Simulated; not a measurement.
**Where I_F puts its levels in the gap of Rb2SiF6 (Fm-3m)**

Charge states of I_F in Rb2SiF6 (Fm-3m), set against the band edges. Model: a cell of 72 host atoms with 1 F taken out and 1 I put in.

Method: place-levels on LDA runs: charge-transition levels and formation energies with image-charge correction and potential alignment at the atomic sites.

## (1) The starting structure

The cell holds 72 atoms: 16 Rb, 8 Si, 47 F and 1 I. Its edges and angles: a = 11.513 Å, b = 11.513 Å, c = 11.513 Å, α = 60.0°, β = 60.0°, γ = 60.0°. It derives from Rb2SiF6 (space group Fm-3m). Nearest the centre at fractional (0.396, 0.396, 0.604): I15 at 0.00 Å, Si66 at 1.69 Å, F44 at 2.39 Å, F22 at 2.39 Å, F52 at 2.39 Å, F36 at 2.39 Å, Rb1 at 2.90 Å, Rb29 at 2.90 Å.

As a file:

```xyz
72
Lattice="0.0000 8.1406 8.1406 8.1406 0.0000 8.1406 8.1406 8.1406 0.0000" Properties=species:S:1:pos:R:3 pbc="T T T"
Rb    6.1055    6.1055    6.1055
Rb    2.0352    2.0352    2.0352
Si    0.0000    0.0000    0.0000
F     4.0703    6.4512    4.0703
F     4.0703    4.0703    1.6894
F     4.0703    4.0703    6.4512
F     4.0703    1.6894    4.0703
F     6.4512    4.0703    4.0703
F     1.6894    4.0703    4.0703
Rb   10.1758   10.1758    6.1055
Rb    6.1055    6.1055    2.0352
Si    4.0703    4.0703    0.0000
F     8.1406   10.5215    4.0703
F     8.1406    8.1406    1.6894
I     8.1406    8.1406    6.4512
F     8.1406    5.7598    4.0703
F    10.5215    8.1406    4.0703
F     5.7598    8.1406    4.0703
Rb   10.1758    6.1055   10.1758
Rb    6.1055    2.0352    6.1055
Si    4.0703    0.0000    4.0703
F     8.1406    6.4512    8.1406
F     8.1406    4.0703    5.7598
F     8.1406    4.0703   10.5215
F     8.1406    1.6894    8.1406
F    10.5215    4.0703    8.1406
F     5.7598    4.0703    8.1406
Rb   14.2461   10.1758   10.1758
Rb   10.1758    6.1055    6.1055
Si    8.1406    4.0703    4.0703
F    12.2109   10.5215    8.1406
F    12.2109    8.1406    5.7598
F    12.2109    8.1406   10.5215
F    12.2109    5.7598    8.1406
F    14.5918    8.1406    8.1406
F     9.8301    8.1406    8.1406
Rb    6.1055   10.1758   10.1758
Rb    2.0352    6.1055    6.1055
Si    0.0000    4.0703    4.0703
F     4.0703   10.5215    8.1406
F     4.0703    8.1406    5.7598
F     4.0703    8.1406   10.5215
F     4.0703    5.7598    8.1406
F     6.4512    8.1406    8.1406
F     1.6894    8.1406    8.1406
Rb   10.1758   14.2461   10.1758
Rb    6.1055   10.1758    6.1055
Si    4.0703    8.1406    4.0703
F     8.1406   14.5918    8.1406
F     8.1406   12.2109    5.7598
F     8.1406   12.2109   10.5215
F     8.1406    9.8301    8.1406
F    10.5215   12.2109    8.1406
F     5.7598   12.2109    8.1406
Rb   10.1758   10.1758   14.2461
Rb    6.1055    6.1055   10.1758
Si    4.0703    4.0703    8.1406
F     8.1406   10.5215   12.2109
F     8.1406    8.1406    9.8301
F     8.1406    8.1406   14.5918
F     8.1406    5.7598   12.2109
F    10.5215    8.1406   12.2109
F     5.7598    8.1406   12.2109
Rb   14.2461   14.2461   14.2461
Rb   10.1758   10.1758   10.1758
Si    8.1406    8.1406    8.1406
F    12.2109   14.5918   12.2109
F    12.2109   12.2109    9.8301
F    12.2109   12.2109   14.5918
F    12.2109    9.8301   12.2109
F    14.5918   12.2109   12.2109
F     9.8301   12.2109   12.2109
```

Known beforehand: the electronic dielectric constant, 2.05, and the static one, 4.75, computed on the host (DFPT, LDA).

The cell's shortest repeat is 11.5 Å.

## (2) Charge states

Levels follow from differences of total energies between charge states, each relaxed by itself.

The atoms start from small random displacements, which break the site symmetry. Forces are taken at one point at (¼, ¼, ¼). The cell holds 1 electron more than the neutral one, with a uniform background that keeps it neutral on the whole. The electron count is odd, so at least one spin is unpaired; this run locks the moment at 1 μB.

One state's input; the others differ in charge, spin, start and seed, and in occupations where the table says so.

File qm1_M1.relax/input.yaml:

```yaml
crystal:
  lattice:
    - [0.0, 4.07031613, 4.07031613]
    - [4.07031613, 0.0, 4.07031613]
    - [4.07031613, 4.07031613, 0.0]
  atoms:
    - { symbol: Rb, position: [0.75, 0.75, 0.75] }
    - { symbol: Rb, position: [0.25, 0.25, 0.25] }
    - { symbol: Si, position: [0.0, 0.0, 0.0] }
    - { symbol: F, position: [0.79246745, 0.20753255, 0.79246745] }
    - { symbol: F, position: [0.20753255, 0.20753255, 0.79246745] }
    - { symbol: F, position: [0.79246745, 0.79246745, 0.20753255] }
    - { symbol: F, position: [0.20753255, 0.79246745, 0.20753255] }
    - { symbol: F, position: [0.20753255, 0.79246745, 0.79246745] }
    - { symbol: F, position: [0.79246745, 0.20753255, 0.20753255] }
  supercell: [2, 2, 2]
  defects: [{ substitution: { at: 14, symbol: I } }]
total_charge: -1
basis:
  ecutwfc: 420
  xc_grid: 2
hamiltonian:
  xc: lda
kpoints:
  mp_grid: { grid: [1, 1, 1], shift: [0.25, 0.25, 0.25] }
magnetization:
  spin_polarized: true
  initial_magnetization: 1
  spin_locking: { lock_magnetization: hard }
scf:
  occupations: { method: fixed }
  max_iter: 60
output:
  forces: true
  charged_corrections: { epsilon: 2.05, static_epsilon: 4.75 }
relax:
  f_tol: 0.02
  max_steps: 80
  random_displacement: { seed: 5010 }
checkpoint:
  write: "../qm1_M1.relax.run"
  compress: false
  write_wavefunctions: true
  write_every: 100000
```

Launch:

```console
dft run input.yaml --threads 4 --pin off --max-ram 6594MiB --backend cpu --events-out ev --progress --plain --runs-dir out
```

The run of this state that the levels use, under LDA:

File qm1_M1.point/input.yaml:

```yaml
crystal:
  checkpoint: "../qm1_M1.relax.run"
  host: checkpoint
total_charge: -1
basis:
  ecutwfc: 420
  xc_grid: 2
hamiltonian:
  xc: lda
kpoints:
  mp_grid: { grid: [1, 1, 1], shift: [0.25, 0.25, 0.25] }
magnetization:
  spin_polarized: true
  initial_magnetization: 1
  spin_locking: { lock_magnetization: hard }
scf:
  occupations: { method: fixed }
  max_iter: 60
output:
  forces: true
  eigenvalues: true
  charged_corrections:
    epsilon: 2.05
    static_epsilon: 4.75
    defect_position: [0.398113, 0.398113, 0.601887]
  eigenstates: { localisation: true }
  populations: true
  efg: {}
  band_densities: [{ bands: [v1, v1] }, { bands: [c1, c1] }]
  write_density: true
  write_potential: true
  volumetric_format: npy
  elf: true
checkpoint:
  write: "../qm1_M1.point.run"
  compress: false
  write_wavefunctions: false
  write_every: 100000
```

Relaxations under LDA at one point at (¼, ¼, ¼); times on 4 threads of Arm Neoverse V2, shared host:

```tsv
charge	moment (μB)	occupations	outcome	steps	largest displacement against the far atoms (Å)	time
−1	1	fixed	converged	8	1.05	4.1 min
0	0	fixed	converged	8	0.93	2 min
+1	1	fixed	converged	14	1.38	10 min
```

Single points under LDA at one point at (¼, ¼, ¼); times on 4 threads of Arm Neoverse V2, shared host:

```tsv
charge	moment (μB)	occupations	outcome	time
−1	1	fixed	converged	72 s
0	0	fixed	converged	32 s
+1	1	fixed	converged	79 s
```

Distances (Å) from I15 to the nearest atoms after relaxation with LDA:

```tsv
charge	moment (μB)	1.	2.	3.	4.	5.	6.
−1	1	Si 2.67	F 2.96	F 2.96	F 2.96	F 2.96	F 3.16
0	0	Si 2.60	F 3.00	F 3.00	F 3.00	F 3.00	F 3.08
+1	1	F 2.61	F 2.61	F 2.88	F 2.89	Si 2.94	F 3.19
```

## (3) place-levels, LDA

A charged cell interacts with its images and the background, and its potential has another zero than the host's. place-levels removes the first by a point-charge model, screened by the static dielectric constant since the ions have relaxed around the charge, and the second by comparing potentials at atoms far from the defect.

The host is a run of the defect-free crystal in the same cutoffs, grids and k-points, so that basis and sampling errors cancel in part in the differences. The host is run in a cell of 9 atoms on a matching mesh. Its band edges are searched through the zone by a band path, so the gap is smaller than, or equal to, that on the mesh. Chemical potentials are energies per atom of F (F2 molecule) and I (solid I2 (Cmce)), run with the same functional and cutoff.

File levels.point.yaml:

```yaml
host:
  run: host.point.run
states: [qm1_M1.point.run, q0.point.run, qp1_M1.point.run]
geometry_from:
  qm1_M1.point.run: qm1_M1.relax.run
  q0.point.run: q0.relax.run
  qp1_M1.point.run: qp1_M1.relax.run
  host.point.run: host.relax.run
chemical_potentials:
  F:
    energy: -790.693682
    dataset: <sha256 of the dataset>
  I:
    energy: -7355.860241
    dataset: <sha256 of the dataset>
```

Launch:

```console
dft place-levels levels.point.yaml -- --threads 4 --pin off --max-ram 6594MiB
```

Numbers of over 12 decimals in the logs are rounded to 6 here.

The program printed:

```text
[... repeated set-up lines and file paths are left out, and long positions are rounded to six places ...]
(+1/0) 2.036 eV above the valence edge, 5.517 eV under the conduction edge
(0/-1) 7.623 eV above the valence edge (+8.067 eV without the band-filling correction), in the conduction band
formation energy of charge +1: +3.301 eV with the Fermi level at the valence edge
formation energy of charge 0: +5.337 eV with the Fermi level at the valence edge
formation energy of charge -1: +12.960 eV with the Fermi level at the valence edge
  edges by lda, gap 7.553 eV; the host is sampled to repeats of 11.51 Å
  the defect's cells are sampled to repeats of 11.51 Å, like sampling
  charge +1: -100363.4149 eV with its correction of +0.702 eV, at epsilon 4.75, aligned at sites: +0.2753 eV, mean over 24 atomic sites at or beyond 5.76 Å from the host's site at [0.3962, 0.3962, 0.6038] by the defect at [0.3981, 0.3981, 0.6019], with [...]
  charge 0: +0.000 eV for its dipole among its images, +0.021 omitted
  charge -1: -100350.8227 eV with its correction of +0.031 eV, at epsilon 4.75, aligned at sites: +0.3956 eV, mean over 24 atomic sites at or beyond 5.76 Å from the host's site at [0.3962, 0.3962, 0.6038] by the defect at [0.3981, 0.3981, 0.6019], with [...]
  of states[2] (qp1_M1.point.run): how wide its charge is, is not read beside other atoms or cores, and a band state would take no correction. [...]
  of states[1] (q0.point.run): its alignment with the host at atomic sites is doubtful: the mean over the far sites moves by +0.0824 eV from their farther parts to their nearer, more than 0.05 eV. [...]
  of states[0] (qm1_M1.point.run): how wide its charge is, is not read beside other atoms or cores, and a band state would take no correction. [...]
```

The job ended after 0.19 s (4 threads of Arm Neoverse V2, shared host).

Under LDA the gap is 7.55 eV, (+1/0) 2.04, (0/−1) 7.62 (outside the gap) (with band filling) eV.

Levels between the charges placed, in eV above the valence top:

```tsv
	gap (eV)	(+1/0)	(0/−1)
LDA	7.55	2.04	7.62
```

Corrections by state:

```tsv
charge	moment (μB)	image terms and alignment (eV)	band filling (eV)	ε used	over the lowest of its charge, as the program ranks them, band filling apart (eV)
+1	1.0	0.702	-	4.75	0.000
0	0.0	0.000	-	-	0.000
−1	1.0	0.031	-0.444	4.75	0.000
```

From the program's caveats on the states, each cut to its opening words:

- charge +1 (1 μB), −1 (1 μB): how wide its charge is, is not read beside other atoms or cores, and a band state would take no correction
- charge +1 (1 μB): it set out from the moments of a save, which an earlier run chose
- charge 0: its alignment with the host at atomic sites is doubtful: the mean over the far sites moves by +0.0824 eV from their farther parts to their nearer, more than [...]
- charge −1 (1 μB): a band-filling correction moves a carrier to the host's band edge, which changes its energy by -0.444 eV

Chemical potentials of the elements' reference phases, run alike. Formation energy by charge state (elemental references; gap 7.55 eV):

```tsv
charge	at valence top (eV)	at conduction bottom (eV)	correction included (eV)
+1	3.30	10.85	0.70
0	5.34	5.34	0.00
−1	12.96	5.41	-0.41
```

(Fermi level (eV), lowest formation energy (eV)): (0.00, 3.30), (0.69, 3.99), (1.37, 4.67), (2.06, 5.34), (2.74, 5.34), (3.43, 5.34), (4.12, 5.34), (4.81, 5.34), (5.49, 5.34), (6.18, 5.34), (6.87, 5.34), (7.55, 5.34)

## (4) Levels against the band edges, PBEsol

PBEsol on the same structure is run to see how far the result rests on the functional, though not on the errors that semilocal functionals share.

qm1_M1.pbesol/input.yaml, as its differences from qm1_M1.point/input.yaml of step 2:

```diff
@@ -8,3 +8,3 @@
 hamiltonian:
-  xc: lda
+  xc: pbesol
 kpoints:
@@ -16,3 +16,3 @@
 scf:
-  occupations: { method: fixed }
+  occupations: { method: fermi_dirac, width: 0.01 }
   max_iter: 60
@@ -32,5 +32,5 @@
   volumetric_format: npy
-  elf: true
 checkpoint:
-  write: "../qm1_M1.point.run"
+  read: "../qm1_M1.relax.run"
+  write: "../qm1_M1.pbesol.run"
   compress: false
```

Run time: 68 s. Hardware: 4 threads; peak memory 3.7 GiB; 4.4 min of CPU time.

File levels.pbesol.yaml:

```yaml
host:
  run: host.pbesol.run
states: [qm1_M1.pbesol.run, q0.pbesol.run, qp1_M1.pbesol.run]
geometry_from:
  qm1_M1.pbesol.run: qm1_M1.relax.run
  q0.pbesol.run: q0.relax.run
  qp1_M1.pbesol.run: qp1_M1.relax.run
  host.pbesol.run: host.relax.run
chemical_potentials:
  F:
    energy: -797.642924
    dataset: <sha256 of the dataset>
  I:
    energy: -7432.288513
    dataset: <sha256 of the dataset>
```

Launch:

```console
dft place-levels levels.pbesol.yaml -- --threads 4 --pin off --max-ram 6594MiB
```

The program printed:

```text
(+1/0) 1.971 eV above the valence edge, 5.812 eV under the conduction edge
[...]
formation energy of charge +1: +3.567 eV with the Fermi level at the valence edge
formation energy of charge 0: +5.537 eV with the Fermi level at the valence edge
formation energy of charge -1: +13.332 eV with the Fermi level at the valence edge
  edges by pbesol, gap 7.782 eV; the host is sampled to repeats of 11.51 Å
[... the lines on each state left out ...]
```

Elapsed: 0.19 s, on 4 threads.

Under PBEsol the gap is 7.78 eV, (+1/0) 1.97, (0/−1) 7.79 (outside the gap) (with band filling) eV; the stage before (LDA) gave a gap of 7.55 eV and levels within 0.17 eV of these.

## (5) Side by side

Levels between neighbouring charges, in eV above each run's own valence top:

```tsv
	gap (eV)	(+1/0)	(0/−1)	CPU time a state at this stage (restarts are quicker than cold starts)
LDA, (¼, ¼, ¼)	7.55	2.04	7.62	3.9 min
PBEsol on LDA structures, (¼, ¼, ¼)	7.78	1.97	7.79	3.4 min
```

## (6) What came out

```json
{
  "gap of the host": "7.55 eV (LDA)",
  "level (plus 1/0)": "2.04 eV above the valence top",
  "level (0/minus 1)": "7.62 eV above the valence top, past the conduction bottom (8.07 eV above the valence top without the band-filling term)",
  "lowest of the charges placed, just above the valence top (0.02 eV)": "+1",
  "lowest of the charges placed, just below the conduction bottom (0.02 eV)": "0",
  "lowest formation energy at mid-gap of the charges run, elemental references": "5.34 eV"
}
```

**Reading.** Of the charges placed (−1, 0 and +1), the lowest changes at 2.04 eV (+1/0) above the valence top, in a gap of 7.55 eV. Charges above +1 were not placed, so these runs say nothing of levels that involve them. States placed: +1 at 1 μB; 0 at 0 μB; −1 at 1 μB. Other spin states or structures, where not listed, weren't placed. The program finds carriers beyond a band edge of the host and adds a band-filling term at charge −1 (-0.44 eV); steps to such a charge show no bound level, and a defect level inside a band would be read the same way. At charge −1, 0 and +1 the atom put in ends up to 1.3 Å from its starting place, so the name tells the start alone and the levels can join different sites. I is taken at its element; compounds, which aren't counted here, bound the chemical potentials and would shift these formation energies. The program doubts the alignment of potentials for at least one state, a sign that the cell is small. What this leaves open: one k-point off the zone centre stands for the whole zone; LDA makes the gap too small and tends to spread out bound carriers; where a gas molecule sets a chemical potential or the host's formation energy, its binding is uncorrected; spin–orbit coupling, which can matter with heavy atoms, is left out.

[Logs are printed without paths, hosts, clocks, repeated set-up lines and the standing remarks that a program may print on its own settings, such as how far it seeks lower states.]

[Hosts, paths, dates, database ids (printed as entryN), source tags and the programs' standing remarks are cut or masked in the printed files.]

[Where a table of states has a column of steps, it counts the stored structures, which are thinned; the runs took as many ionic steps or more.]

[A defect's name tells the site on which it was built; relaxed atoms can leave that site.]

[For some hosts the program warned that the k-mesh of the response run may be too coarse for force constants and the static dielectric constant; such warnings are not shown here.]
